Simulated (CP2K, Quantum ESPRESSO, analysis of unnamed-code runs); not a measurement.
# Levels of H_i (8-fold void) in LiF (Fm-3m), rung by rung (CP2K)

Question: at which Fermi levels does H_i (8-fold void) in LiF (Fm-3m) change its charge, and how much of the answer depends on the basis and the functional? The model is a cell of 64 host atoms with 1 H put in.

Calculated with CP2K 2026.2; CP2K Gaussian and plane waves DFT, PBEsol, SR-DZVP basis, GTH potentials; charged supercells in a uniform background, point-charge correction with alignment at far sites; the defect is named by its starting site, which the atom put in leaves on relaxing, at some charges or all; energies and band edges count from a defect-free reference that was run again at each level.

### Step 1. Set-up

The cell holds 65 atoms: 32 Li, 32 F and 1 H. Cell: a = 8.167 Å, b = 8.167 Å, c = 8.167 Å, α = 90.0°, β = 90.0°, γ = 90.0°. It derives from LiF (space group Fm-3m). Nearest the centre at fractional (0.624, 0.623, 0.130): H65 at 0.00 Å, F56 at 1.72 Å, Li51 at 1.74 Å, Li52 at 1.74 Å, Li50 at 1.74 Å, F55 at 1.75 Å, F53 at 1.75 Å, F54 at 1.76 Å.

Screening for the image-charge correction: ε∞ = 2.08, ε0 = 9.41, from a response run on this crystal (DFPT, PBEsol, Quantum ESPRESSO) at that run's own cell.

The cell's shortest repeat is 8.2 Å.

The lattice is that of the generated start and is not relaxed at this level, so the cell is under some stress. The defect cells started from host positions that belonged to a slightly different cell and were relaxed from there (far atoms can keep part of that offset, which is not corrected); the defect-free reference was therefore run again, with its atoms relaxed in this cell from the symmetric sites after random displacements of about 0.02 Å, and all energies, band edges, site potentials and the largest displacements by state count from it. The distances above are those of the first positions.

### Step 2. Band edges

Levels are counted from the valence top, which comes from the defect-free supercell, zone centre alone; the energy of the host comes from the defect-free supercell at the defects' own k-points, so that the host's part of the sampling error cancels.

The reference run again (same program, basis, grids and k-point as the defect cells; input and log not shown here) gives a total energy of -27618.511 eV, 0.357 eV below the mismatched cell, a highest filled level at -0.681 eV and a lowest empty one at 7.820 eV on its own zero.

The gap at this level is 8.50 eV.

Test of the sampling: at the zone centre alone the host's energy lies 3 meV an atom above its value on a dense mesh of the primitive cell, both taken in plane waves, close enough for the relaxations.

### Step 3. Relaxing each charge state

Each state starts from the atoms near the defect displaced at random, so that no symmetry of the ideal site is imposed. An odd electron count needs spin polarisation, and the total moment is held fixed to keep the state apart from its neighbours in spin. Charge 0 is shown in full.

File defect.inp:

```
&GLOBAL
  PROJECT defect
  RUN_TYPE GEO_OPT
  PRINT_LEVEL LOW
&END GLOBAL
&FORCE_EVAL
  METHOD QS
  &DFT
    BASIS_SET_FILE_NAME BASIS_MOLOPT
    POTENTIAL_FILE_NAME GTH_POTENTIALS
    UKS T
    MULTIPLICITY 2
    &MGRID
      CUTOFF 500
      REL_CUTOFF 45
      NGRIDS 5
    &END MGRID
    &QS
      METHOD GPW
      EPS_DEFAULT 1.0E-10
      EXTRAPOLATION USE_PREV_P
    &END QS
    &SCF
      SCF_GUESS ATOMIC
      EPS_SCF 1.0E-5
      MAX_SCF 150
      ADDED_MOS 16 16
      CHOLESKY OFF
      EPS_EIGVAL 1.0E-7
      &DIAGONALIZATION ON
        ALGORITHM STANDARD
      &END DIAGONALIZATION
      &MIXING ON
        METHOD BROYDEN_MIXING
        ALPHA 0.2
        BETA 1.5
        NBUFFER 8
      &END MIXING
      &SMEAR ON
        METHOD FERMI_DIRAC
        ELECTRONIC_TEMPERATURE [K] 116.045
        FIXED_MAGNETIC_MOMENT 1
      &END SMEAR
    &END SCF
    &XC
      &XC_FUNCTIONAL
        &GGA_X_PBE_SOL
        &END GGA_X_PBE_SOL
        &GGA_C_PBE_SOL
        &END GGA_C_PBE_SOL
      &END XC_FUNCTIONAL
    &END XC
    &PRINT
      &KPOINTS ON
      &END KPOINTS
      &MULLIKEN ON
        &EACH
          QS_SCF 0
          GEO_OPT 0
          CELL_OPT 0
          MD 0
        &END EACH
        ADD_LAST NUMERIC
      &END MULLIKEN
      &MO ON
        ENERGIES T
        OCCUPATION_NUMBERS T
        &EACH
          QS_SCF 0
          GEO_OPT 0
          CELL_OPT 0
          MD 0
        &END EACH
        ADD_LAST NUMERIC
      &END MO
      &E_DENSITY_CUBE ON
        STRIDE 2 2 2
        &EACH
          QS_SCF 0
          GEO_OPT 0
          CELL_OPT 0
          MD 0
        &END EACH
        ADD_LAST NUMERIC
      &END E_DENSITY_CUBE
      &V_HARTREE_CUBE ON
        STRIDE 2 2 2
        &EACH
          QS_SCF 0
          GEO_OPT 0
          CELL_OPT 0
          MD 0
        &END EACH
        ADD_LAST NUMERIC
      &END V_HARTREE_CUBE
    &END PRINT
  &END DFT
  &SUBSYS
    &CELL
      A 8.1668544000 0.0000000000 0.0000000000
      B 0.0000000000 8.1668544000 0.0000000000
      C 0.0000000000 0.0000000000 8.1668544000
      PERIODIC XYZ
    &END CELL
    &COORD
      Li  0.0385457281 0.0376028531 0.0384184000
      Li  0.0436079310 2.1028093135 2.0635148358
      Li  2.0814404510 0.0535242749 2.0156266608
      Li  2.0814708015 2.0106121694 0.0355126098
      F   0.0379537281 0.0391098531 2.0545574000
      F   0.0570428759 2.0479158824 -0.0071111455
      F   2.0590813488 -0.0008427819 0.0094144841
      F   2.0745568905 2.0224907218 2.0227945990
      Li  0.0400837281 0.0386168531 4.0710524000
      Li  0.0395397281 2.0543608531 6.0867804000
      Li  2.0554257281 0.0385088531 6.0864784000
      Li  2.0545027281 2.0540638531 4.0705454000
      F   0.0380157281 0.0391998531 6.0866144000
      F   0.0380267281 2.0552488531 4.0705134000
      F   2.0539067281 0.0392198531 4.0704044000
      F   2.0539977281 2.0551698531 6.0865724000
      Li  0.0246077173 4.0381412665 0.0014935595
      Li  0.0707829580 6.0998246934 2.0909094904
      Li  2.0117685893 4.0841021350 2.0758753221
      Li  2.0633352584 6.0376971316 0.0519370103
      F   0.0316227310 4.0225215118 2.0643092081
      F   0.0645865501 6.1276413848 0.0510639648
      F   2.0449971615 4.0908597713 -0.0065994399
      F   2.0560278091 6.0699138462 2.1013702812
      Li  0.0481178680 4.1131305914 4.0456272877
      Li  0.0388167281 6.0860198531 6.0858334000
      Li  2.0471308508 4.0817160448 6.0381748520
      Li  2.0293260627 6.0595832542 4.1044782220
      F   0.0379127281 4.0711098531 6.0866024000
      F   0.0124080363 6.1182608894 4.1002182610
      F   2.0166747615 4.0875250782 4.0995881308
      F   2.0449137897 6.0388705266 6.0953388373
      Li  4.0620085724 -0.0095009814 0.0257054204
      Li  4.0235711609 2.0560526557 2.0357704676
      Li  6.1241015194 0.0674321577 2.0380343064
      Li  6.0958959253 2.1027563027 0.0315562335
      F   4.0248613282 0.0562632682 2.0673194411
      F   4.0972609508 2.0785435201 0.0731886136
      F   6.1166512910 0.0622544383 0.0063757919
      F   6.0464441160 2.0626071276 2.0842336533
      Li  4.0917276846 0.0365032136 4.1168149081
      Li  4.0834007260 2.0173195288 6.0558211073
      Li  6.0873107281 0.0387818531 6.0867204000
      Li  6.1237575483 2.0550309756 4.1053567648
      F   4.0699447281 0.0391358531 6.0865754000
      F   4.1097175881 2.0503515152 4.1006883060
      F   6.0389903034 0.0359314723 4.0858558846
      F   6.1311833849 2.0340563504 6.0822541469
      Li  4.0897713258 4.1005543147 0.0727381574
      Li  4.0353199718 6.0683747423 2.0854094725
      Li  6.0528812809 4.0832958069 2.0212239300
      Li  6.0505564429 6.0539720153 0.0505513824
      F   4.0257871564 4.0549232233 2.0377495043
      F   4.1147297157 6.0889127177 0.0607934489
      F   6.1099830319 4.1100437400 0.0589943299
      F   6.1024826821 6.0567070369 2.0185167614
      Li  4.0685781253 4.0364703825 4.1083035997
      Li  4.0395072221 6.0580216260 6.0594834276
      Li  6.1102886014 4.0488982314 6.1252728626
      Li  6.0414201127 6.0779757111 4.0849998869
      F   4.1076431490 4.0580055806 6.1166593956
      F   4.0949128011 6.0593224828 4.1036501707
      F   6.1105579626 4.0898558456 4.0310878592
      F   6.0849241802 6.0761356766 6.1353518241
      H   5.0533642555 5.0654518769 1.0406997347
    &END COORD
    &KIND Li
      BASIS_SET DZVP-MOLOPT-SR-GTH-q3
      POTENTIAL GTH-PBE-q3
    &END KIND
    &KIND F
      BASIS_SET DZVP-MOLOPT-SR-GTH-q7
      POTENTIAL GTH-PBE-q7
    &END KIND
    &KIND H
      BASIS_SET DZVP-MOLOPT-SR-GTH-q1
      POTENTIAL GTH-PBE-q1
    &END KIND
    &PRINT
      &ATOMIC_COORDINATES ON
      &END ATOMIC_COORDINATES
      &CELL ON
      &END CELL
    &END PRINT
  &END SUBSYS
  &PRINT
    &FORCES ON
    &END FORCES
  &END PRINT
&END FORCE_EVAL
&MOTION
  &GEO_OPT
    OPTIMIZER BFGS
    MAX_ITER 80
    MAX_FORCE [eV*angstrom^-1] 0.04
    RMS_FORCE [eV*angstrom^-1] 0.04
    MAX_DR 5.0E-2
    RMS_DR 3.0E-2
  &END GEO_OPT
  &PRINT
    &TRAJECTORY ON
    &END TRAJECTORY
    &CELL ON
    &END CELL
    &FORCES ON
    &END FORCES
    &RESTART OFF
    &END RESTART
    &RESTART_HISTORY OFF
    &END RESTART_HISTORY
  &END PRINT
&END MOTION
```

Launch:

```sh
$ OMP_NUM_THREADS=1 cp2k.psmp -i defect.inp -o defect.out
```

Numbers of over 12 decimals in the logs are rounded to 6 here.

The program printed:

```text
CP2K| version string:                                       CP2K version 2026.2
 CP2K| Input file name                                                defect.inp

[...]
GLOBAL| Basis set file name                                        BASIS_MOLOPT
 GLOBAL| Potential file name                                      GTH_POTENTIALS
[...]
GLOBAL| Project name                                                     defect
 GLOBAL| Run type                                                        GEO_OPT
[...]
GLOBAL| Total number of message passing processes                             1
 GLOBAL| Number of threads for this process                                    1
[...]
CELL| Volume [angstrom^3]:                                           544.708859
 CELL| Vector a [angstrom]:       8.167     0.000     0.000   |a| =     8.166854
 CELL| Vector b [angstrom]:       0.000     8.167     0.000   |b| =     8.166854
 CELL| Vector c [angstrom]:       0.000     0.000     8.167   |c| =     8.166854
 CELL| Angle (b,c), alpha [degree]:                                    90.000000
 CELL| Angle (a,c), beta  [degree]:                                    90.000000
 CELL| Angle (a,b), gamma [degree]:                                    90.000000
 CELL| Numerically orthorhombic:                                             YES
 CELL| Periodicity                                                           XYZ

[...]
TOTAL NUMBERS AND MAXIMUM NUMBERS

  Total number of            - Atomic kinds:                                   3
                             - Atoms:                                         65
                             - Shell sets:                                    65
                             - Shells:                                       291
                             - Primitive Cartesian functions:                325
                             - Cartesian basis functions:                    645
                             - Spherical basis functions:                    613

  Maximum angular momentum of- Orbital basis functions:                        2
                             - Local part of the GTH pseudopotential:          6
                             - Non-local part of the GTH pseudopotential:      0

 MODULE QUICKSTEP: ATOMIC COORDINATES IN ANGSTROM

   Atom Kind Element         X             Y             Z       Z(eff)     Mass
[... as in the input ...]

 SCF PARAMETERS         Density guess:                                    ATOMIC
                        --------------------------------------------------------
                        max_scf:                                             150
                        max_scf_history:                                       0
                        max_diis:                                              4
                        --------------------------------------------------------
                        eps_scf:                                        1.00E-05
                        eps_scf_history:                                0.00E+00
                        eps_diis:                                       1.00E-01
                        eps_eigval:                                     1.00E-07
                        --------------------------------------------------------
                        level_shift [a.u.]:                             0.000000
                        added MOs                                        16   16
                        --------------------------------------------------------
                        Mixing method:                            BROYDEN_MIXING
                                                charge density mixing in g-space
                        --------------------------------------------------------
                        Smear method:                                FERMI_DIRAC
                        Electronic temperature [K]:                        116.0
                        Electronic temperature [a.u.]:                  3.67E-04
                        Accuracy threshold:                             1.00E-10
                        Fixed magnetic moment set to:                        1.0
                        --------------------------------------------------------
                        No outer SCF

 BFGS| Use rational function optimization for step estimation:                NO
 BFGS| Use model Hessian for initial guess:                                  YES
 BFGS| Restart Hessian:                                                       NO
 BFGS| Trust radius:                                                       0.472

[...]
***                     STARTING GEOMETRY OPTIMIZATION                      ***
 ***                                   BFGS                                  ***
[...]
Extrapolation method: initial_guess

 Spin 1

 Number of electrons:                                                        161
 Number of occupied orbitals:                                                161
 Number of molecular orbitals:                                               177

 Spin 2

 Number of electrons:                                                        160
 Number of occupied orbitals:                                                160
[...]
***                    GEOMETRY OPTIMIZATION COMPLETED                      ***
[...]
write_final_structure: Optimization converged, writing XYZ file gladly:
  defect-FINAL-1_33.xyz

 write_final_structure: Optimization converged, writing CIF file gladly:
  defect-FINAL-1_33.cif

 write_final_structure: Done!

                    Reevaluating energy at the minimum

 Extrapolation method: previous_p

 Spin 1

 Number of electrons:                                                        161
 Number of occupied orbitals:                                                161
 Number of molecular orbitals:                                               177

 Spin 2

 Number of electrons:                                                        160
 Number of occupied orbitals:                                                160
 Number of molecular orbitals:                                               176

 Number of orbital functions:                                                613
 Number of independent orbital functions:                                    613

 SCF WAVEFUNCTION OPTIMIZATION

  Step     Update method    Convergence         Total energy    Change
  ------------------------------------------------------------------------------
     1 Broy./Diag. 0.20E+00     0.00003876     -1015.4009209637 -1.02E+03
     2 Broy./Diag. 0.20E+00     0.00000912     -1015.4028494582 -1.93E-03

  *** SCF run converged in     2 steps ***

  Electronic density on regular grids:       -320.9999999853        0.0000000147
  Core density on regular grids:              320.9999999794       -0.0000000206
  Total charge density on r-space grids:       -0.0000000059
  Total charge density g-space grids:          -0.0000000059

  Overlap energy of the core charge distribution:               7e-14
  Self energy of the core charge distribution:              -2262.516571
  Core Hamiltonian energy:                                    592.048853
  Hartree energy:                                             861.851443
  Exchange-correlation energy:                               -206.786574
  Electronic entropic energy:                                  -0.000000
  Fermi energy:                                                 0.228038

  Total energy:                                             -1015.402849
  Total energy (extrapolated to T->0):                      -1015.402849

 MO| ALPHA EIGENVALUES AND OCCUPATION NUMBERS
 MO|
 MO|  Index      Eigenvalue [a.u.]        Eigenvalue [eV]             Occupation
 [... lower levels ...]
 MO|    152              -0.032075              -0.872801               1.000000
 MO|    153              -0.031627              -0.860614               1.000000
 MO|    154              -0.031575              -0.859186               1.000000
 MO|    155              -0.031347              -0.852988               1.000000
 MO|    156              -0.031001              -0.843586               1.000000
 MO|    157              -0.030910              -0.841109               1.000000
 MO|    158              -0.024263              -0.660233               1.000000
 MO|    159              -0.024221              -0.659077               1.000000
 MO|    160              -0.024189              -0.658209               1.000000
 MO|    161               0.102605               2.792038               1.000000
[...]
MO| Sum:                                                             161.000000
 MO| E(Fermi):            0.283745 a.u.          7.721096 eV
 MO| Band gap:            0.192857 a.u.          5.247906 eV

 MO| BETA EIGENVALUES AND OCCUPATION NUMBERS
 MO|
 MO|  Index      Eigenvalue [a.u.]        Eigenvalue [eV]             Occupation
 [... lower levels ...]
[...]
MO|    172               0.394331              10.730295               0.000000
 MO|    173               0.406801              11.069608               0.000000
 MO|    174               0.406873              11.071581               0.000000
 MO|    175               0.407424              11.086573               0.000000
 MO|    176               0.409465              11.142107               0.000000
 MO| Sum:                                                             160.000000
 MO| E(Fermi):            0.172330 a.u.          4.689348 eV
 MO| Band gap:            0.207123 a.u.          5.636106 eV

  Integrated spin density:                                          1.0000000000
  Integrated absolute spin density:                                 1.0233456333

 The sum of alpha and beta density is written in Cube    file format to the file:

 defect-ELECTRON_DENSITY-1_33.cube

 The spin density is written in Cube    file format to the file:

 defect-SPIN_DENSITY-1_33.cube

 !-----------------------------------------------------------------------------!
                     Mulliken Population Analysis

 #  Atom  Element  Kind  Atomic population (alpha,beta) Net charge  Spin moment
       1     Li       1         1.168970     1.165317     0.665713     0.003653
       2     Li       1         1.167950     1.164690     0.667360     0.003260
       3     Li       1         1.168272     1.164733     0.666995     0.003539
       4     Li       1         1.169172     1.167358     0.663469     0.001814
       5     F        2         3.836937     3.836812    -0.673749     0.000126
       6     F        2         3.837012     3.836935    -0.673947     0.000078
       7     F        2         3.836635     3.836521    -0.673155     0.000114
       8     F        2         3.836352     3.836163    -0.672515     0.000189
       9     Li       1         1.167642     1.158865     0.673493     0.008777
      10     Li       1         1.168165     1.158969     0.672867     0.009196
[...]
61     F        2         3.837934     3.838303    -0.676237    -0.000368
      62     F        2         3.837888     3.838268    -0.676156    -0.000379
      63     F        2         3.837599     3.837991    -0.675590    -0.000393
      64     F        2         3.838093     3.838388    -0.676481    -0.000295
      65     H        3         0.736784     0.130911     0.132306     0.605873
 # Total charge and spin      161.000000   160.000000    -0.000000     1.000000

 !-----------------------------------------------------------------------------!

 ENERGY| Total FORCE_EVAL ( QS ) energy [hartree]          -1015.402849
```

Wall time 2.8 h (1 thread of Arm Neoverse V2, shared host); peak memory 2.1 GiB.

The trajectory file begins after the first move, so step 0 below is not the start; the moves count from the displaced start. The last entry is the final structure solved once more.

(Part 1 of 2 ends here.)

[Logs are printed without paths, hosts, clocks, repeated set-up lines and the standing remarks that a program may print on its own settings, such as how far it seeks lower states.]

[Hosts, paths, dates, database ids (printed as entryN), source tags and the programs' standing remarks are cut or masked in the printed files.]

[For some hosts the program warned that the k-mesh of the response run may be too coarse for force constants and the static dielectric constant; such warnings are not shown here.]

[Charge tables in the logs are Mulliken or Hirshfeld populations, whose sizes and signs can differ; where basis functions stand at a vacancy, SIESTA counts their charge against the missing atom's valence.]

[In relaxation paths of CP2K, step 0 can be the structure after the first move, since the trajectory file begins there, and the last row can be the final structure solved once more.]

[This study's Quantum ESPRESSO runs used version 7.5.]
